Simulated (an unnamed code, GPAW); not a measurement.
## Polarisability and absorbance of two-dimensional Te2Au (model structure)

Wanted: the polarisability per area and the absorbance of a Te2Au (model structure) sheet. The structure is a model built here, which may or may not match a known phase. The cell is first relaxed with the unnamed code.

Calculated with GPAW 26.7.0; DFT, RPBE, plane-wave PAW (GPAW data sets), scalar-relativistic, RPA, optical limit.

Report form: the programs' logs are mostly left out.

## (1) Starting point

The cell holds 3 atoms: 1 Au and 2 Te. Cell: a = 4.029 Å, b = 4.029 Å, c = 29.452 Å, α = 90.0°, β = 90.0°, γ = 120.0°. All Cu replaced by Au in a single layer of CuTe2. Vacuum lies along c. The height across the vacuum is the one that the program set for its solve, not the one typed.

## (2) Relaxation

The structure was built or cut out here, so it is relaxed before any spectrum is computed.

This step: DFT, RPBE, plane-wave PAW, default files, scalar-relativistic, relaxation (unnamed code).

Contents of input.yaml:

```yaml
crystal:
  lattice:
    - [4.0289933218, -5.8e-09, 0.0]
    - [-2.0144966559, 3.4892105713, 0.0]
    - [0.0, 0.0, 18.80137637]
  atoms:
    - { symbol: Au, position: [0.3333333333, 0.6666666667, 0.5] }
    - { symbol: Te, position: [0.0, 0.0, 0.57515659] }
    - { symbol: Te, position: [0.6666666667, 0.3333333333, 0.42484341] }
  periodic: [true, true, false]
kpoints:
  mp_grid: { grid: [7, 7, 1] }
scf:
  occupations: { method: fermi_dirac, width: 0.05 }
hamiltonian:
  xc: rpbe
output:
  forces: true
  stress: true
relax:
  f_tol: 0.02
  max_steps: 50
  cell: {}
```

Started as:

```bash
dft run input.yaml --threads 1 --pin off --max-ram 4096MiB --backend cpu --events-out ev --progress --plain --runs-dir out
```

It took 28 s on 1 thread of Arm Neoverse V2, shared host; peak memory 0.57 GiB.

With the open boundary the program solves in a cell lengthened to 29.5 Å along the normal; volumes below are of that cell.

The steps of the relaxation:

```tsv
step	energy less that of the first step (eV)	largest force component (eV/Å)	volume (Å³)
1	0.0000	1.4448	414.04
2	-0.2232	0.2859	420.52
3	-0.2356	0.0552	421.87
4	-0.2360	0.0041	422.72
5*	-0.2364	0.0041	422.72
```

Relaxation steps marked * repeat the geometry before them on a plane-wave basis chosen anew for their cell, so energy and pressure can jump there.

The run keeps the 12 symmetry operations that it works with, so distortions that break them were not tested.

```tsv
cell as run	before	after	change
a (Å)	4.029	4.071	+1.0 %
b (Å)	4.029	4.071	+1.0 %
```

The atoms that moved most (Å, along periodic axes as changes of fractional coordinates times the final cell, across vacuum about the mean position):

```tsv
atom	dx	dy	dz	length
Te3	0.000	0.000	-0.146	0.146
Te2	0.000	0.000	0.146	0.146
```

Final coordinates:

```
Au Te
1.0
     4.07100    0.00000    0.00000
    -2.03550    3.52559    0.00000
     0.00000    0.00000   29.45219
Au Te
1 2
Direct
  0.33333 0.66667 0.31918
  0.00000 0.00000 0.37210
  0.66667 0.33333 0.26627
```

The relaxation ends with a largest force component of 0.0041 eV/Å.

## (3) Ground state

The self-consistent density comes first; it also tells whether there is a gap, which decides the occupations and the need for a Drude term.

This step: DFT, RPBE, plane-wave PAW (GPAW data sets), scalar-relativistic, ground state (GPAW 26.7.0).

The cell differs from the one that the last finished run ended in (c 29.452 → 18.801 Å).

Contents of gs.py:

```python
from ase import Atoms
from ase.dft.bandgap import bandgap
from gpaw import GPAW, PW, FermiDirac

atoms = Atoms(['Au', 'Te', 'Te'],
              cell=[[4.071000784125, -0.000000005816, 0.000000000000],
                    [-2.035500387026, 3.525590100786, 0.000000000000],
                    [0.000000000000, 0.000000000000, 18.801376370000]],
              scaled_positions=[[0.333333333333, 0.666666666667, 0.500000000000],
                                [0.000000000000, 1.000000000000, 0.582895868300],
                                [0.666666666667, 0.333333333333, 0.417104131700]],
              pbc=[True, True, False])
atoms.calc = GPAW(mode=PW(500), xc='RPBE', kpts={'size': (6, 6, 1), 'gamma': True},
                  occupations=FermiDirac(0.05), maxiter=150, txt='gs.txt')
print('energy (eV)', atoms.get_potential_energy())
print('Fermi level (eV)', atoms.calc.get_fermi_level())
print('valence electrons', atoms.calc.get_number_of_electrons())
print('gap (eV)', bandgap(atoms.calc, output=None)[0])
print('direct gap (eV)', bandgap(atoms.calc, direct=True, output=None)[0])
atoms.calc.write('gs.gpw')
```

Started as:

```bash
OMP_NUM_THREADS=1 python gs.py
```

Read-outs, printed or worked out from the files:

* energy: -7.906 eV
* Fermi energy: -1.048 eV
* electrons: 23

There are states at the Fermi level within the smearing, so the occupations stay smeared and the carriers get a Drude term.

## (4) Bands for the response

At the fixed density, many empty bands are solved on the mesh of the response, since the spectrum sums over them.

This step: DFT, RPBE, plane-wave PAW (GPAW data sets), scalar-relativistic, bands at fixed density (GPAW 26.7.0).

Contents of nscf.py:

```python
from ase.dft.bandgap import bandgap
from gpaw import GPAW, FermiDirac

calc = GPAW('gs.gpw').fixed_density(kpts={'size': (24, 24, 1), 'gamma': True}, nbands=60, convergence={'bands': 54},
                                    occupations=FermiDirac(0.05), txt='nscf.txt')
print('gap (eV)', bandgap(calc, output=None)[0])
print('direct gap (eV)', bandgap(calc, direct=True, output=None)[0])
print('top band over the Fermi level (eV)', min(calc.get_eigenvalues(kpt=k)[53] for k in range(len(calc.get_ibz_k_points()))) - calc.get_fermi_level())
calc.write('full.gpw', mode='all')
```

Started as:

```bash
OMP_NUM_THREADS=1 python nscf.py
```

## (5) Dielectric function, RPA

Transitions between filled and empty bands, summed over the zone, give the optical response, so mesh, band count and broadening shape it.

The induced potential is part of this response.

This step: DFT, RPBE, plane-wave PAW (GPAW data sets), scalar-relativistic, RPA, optical limit (GPAW 26.7.0).

Contents of df.py:

```python
from gpaw.response.df import DielectricFunction

df = DielectricFunction('full.gpw', frequencies={'type': 'nonlinear', 'domega0': 0.03, 'omega2': 8},
                        ecut=80,
                        eta=0.1,
                        nbands=54,
                        truncation='2D',
                        rate=0.03,
                        txt='df.txt')
for direction in ['x', 'z']:
    df.get_polarizability(xc='RPA', direction=direction, filename=f'df_{direction}.csv')
```

Started as:

```bash
OMP_NUM_THREADS=1 python df.py
```

Read-outs, printed or worked out from the files:

* strongest absorbance peak: 4.257 eV
* peak absorbance: 14.17 %

Some rows of df_x.csv (energy; Re and Im without local fields; Re and Im with them):

```text
0.000000, 11006.915780, -0.000000, 11005.015931, -0.000000
0.460735, -30.492407, 31.577497, -32.655542, 31.102462
0.943989, -6.797323, 18.888171, -8.191643, 15.788196
1.451455, -6.189285, 8.241356, -5.871317, 6.983723
1.984998, -1.609243, 6.245640, -1.420274, 4.815062
2.546682, -1.389904, 5.014806, -0.589083, 3.811259
3.138794, -0.396480, 2.072211, -0.465210, 2.077977
3.763875, 1.978628, 2.779466, 1.659729, 2.397444
4.424758, -1.734913, 5.153698, -0.988920, 5.092109
5.124608, -1.710122, 2.897475, -1.590019, 3.077338
5.866977, -2.107823, 1.888282, -2.346613, 2.200164
6.655862, -1.123824, 1.202917, -1.439575, 1.110740
7.495775, -0.580163, 1.122986, -0.857279, 0.920064
8.391833, -0.572864, 1.660791, -0.543872, 1.161325
9.349861, -0.724829, 1.374769, -0.591365, 1.058748
10.376517, -0.930612, 1.025057, -0.817447, 0.887354
11.479449, -0.900697, 1.119119, -0.628064, 0.775302
12.667487, -1.005468, 0.550586, -0.712956, 0.720916
13.950874, -0.787453, 0.444458, -0.605944, 0.489481
15.341572, -0.637502, 0.269858, -0.558080, 0.345111
16.853625, -0.539934, 0.249976, -0.478633, 0.293599
```

The absorbance of the free sheet, E ∥ x has structure finer than the step of the table below, so its rows give means over 0.5 eV, whole bins alone (the curve runs from 0.305 to 17.2 eV). Peaks (eV: height): 0.49: 8.45, 1.01: 9.13, 2.74: 7.38, 4.24: 14.2, 8.64: 6.73.

The absorbance of the free sheet, E ∥ x by photon energy; means over each step:

```tsv
photon energy (eV)	absorbance of the free sheet, E ∥ x (%)
1.0	7.93
1.5	5.67
2.0	5.51
2.5	6.19
3.0	5.20
3.5	5.10
4.0	10.3
4.5	12.3
5.0	10.1
5.5	9.58
6.0	7.00
6.5	4.93
7.0	4.38
7.5	4.45
8.0	5.22
8.5	6.24
9.0	5.74
9.5	6.19
10.0	6.04
10.5	5.24
11.0	5.06
11.5	5.37
12.0	5.26
12.5	5.69
13.0	4.77
13.5	4.48
14.0	4.24
14.5	4.01
15.0	3.70
15.5	3.26
16.0	3.51
16.5	3.22
```

Table of Im polarisability per area by photon energy; read off at these points:

```tsv
photon energy (eV)	E ∥ x (Å)	E ∥ z (Å)
0.50	29.1	0.0194
1.00	15.7	0.00489
1.50	6.52	0.0143
2.00	4.86	0.00957
2.50	3.70	0.0185
3.00	2.55	0.0101
3.50	2.44	0.0246
4.00	4.94	0.0205
4.24	6.13	0.0336
4.50	4.91	0.0661
5.00	3.32	0.101
5.50	3.01	0.148
6.00	1.83	0.125
6.50	1.21	0.105
7.00	0.995	0.154
7.50	0.919	0.228
8.00	1.07	0.199
8.50	1.24	0.192
9.00	1.03	0.231
9.50	1.10	0.251
10.00	0.986	0.233
10.50	0.824	0.295
11.00	0.771	0.358
11.50	0.774	0.392
12.00	0.714	0.292
12.50	0.778	0.288
13.00	0.581	0.331
13.50	0.539	0.368
14.00	0.493	0.425
14.50	0.452	0.429
15.00	0.409	0.491
15.50	0.341	0.651
16.00	0.369	0.733
16.23	0.338	0.759
16.50	0.321	0.697
17.00	0.291	0.544
```

Re polarisability per area against photon energy:

```tsv
photon energy (eV)	E ∥ x (Å)	E ∥ z (Å)
1	-8.96	0.446
2	-1.46	0.461
3	-1.52	0.480
4	2.72	0.515
5	-1.98	0.538
6	-2.05	0.492
7	-1.10	0.583
8	-0.605	0.479
9	-0.747	0.528
10	-0.743	0.526
11	-0.569	0.495
12	-0.583	0.409
13	-0.691	0.506
14	-0.599	0.515
15	-0.591	0.583
16	-0.511	0.421
17	-0.482	0.213
```

## (6) Outcome

```
strongest absorbance peak : 4.26 eV
peak absorbance           : 14.2 %
```

What this shows: At this level (RPBE, RPA) the Te2Au sheet is metallic or nearly so and absorbs 6.2 % of green light at normal incidence. In the base run the highest peak of the absorbance, the carriers’ rise at the lowest energies apart, is 14.2 % of normally incident light, at 4.26 eV (E ∥ x, up to 17 eV). The carriers' damping of 0.03 eV is typed, not computed; it shapes the response at the lowest energies. Spin-orbit coupling is left out although heavy atoms are present. The sum runs over mesh points, so small or evenly spaced maxima can still be ripples of the mesh. The curves end at 17 eV, about where the summed bands run out. GPAW gives the polarisability directly, with the Coulomb interaction cut off across the sheet. In this version of GPAW the matrix elements of the optical limit are incomplete, which can lower ε − 1 by up to a tenth where first-row anions or d states rule, and shift it by more in d metals. GPAW's carrier term has the form −ωp²/(ω + i·rate)², which damps like twice the rate and fails at low energy, so the curves leave the lowest energies out.

[Machine, clock and banner lines and Python warnings are left out of the logs.]

[Logs are printed without paths, hosts, clocks, repeated set-up lines and the standing remarks that a program may print on its own settings, such as how far it seeks lower states.]

[Hosts, paths, dates, database ids (printed as entryN), source tags and the programs' standing remarks are cut or masked in the printed files.]
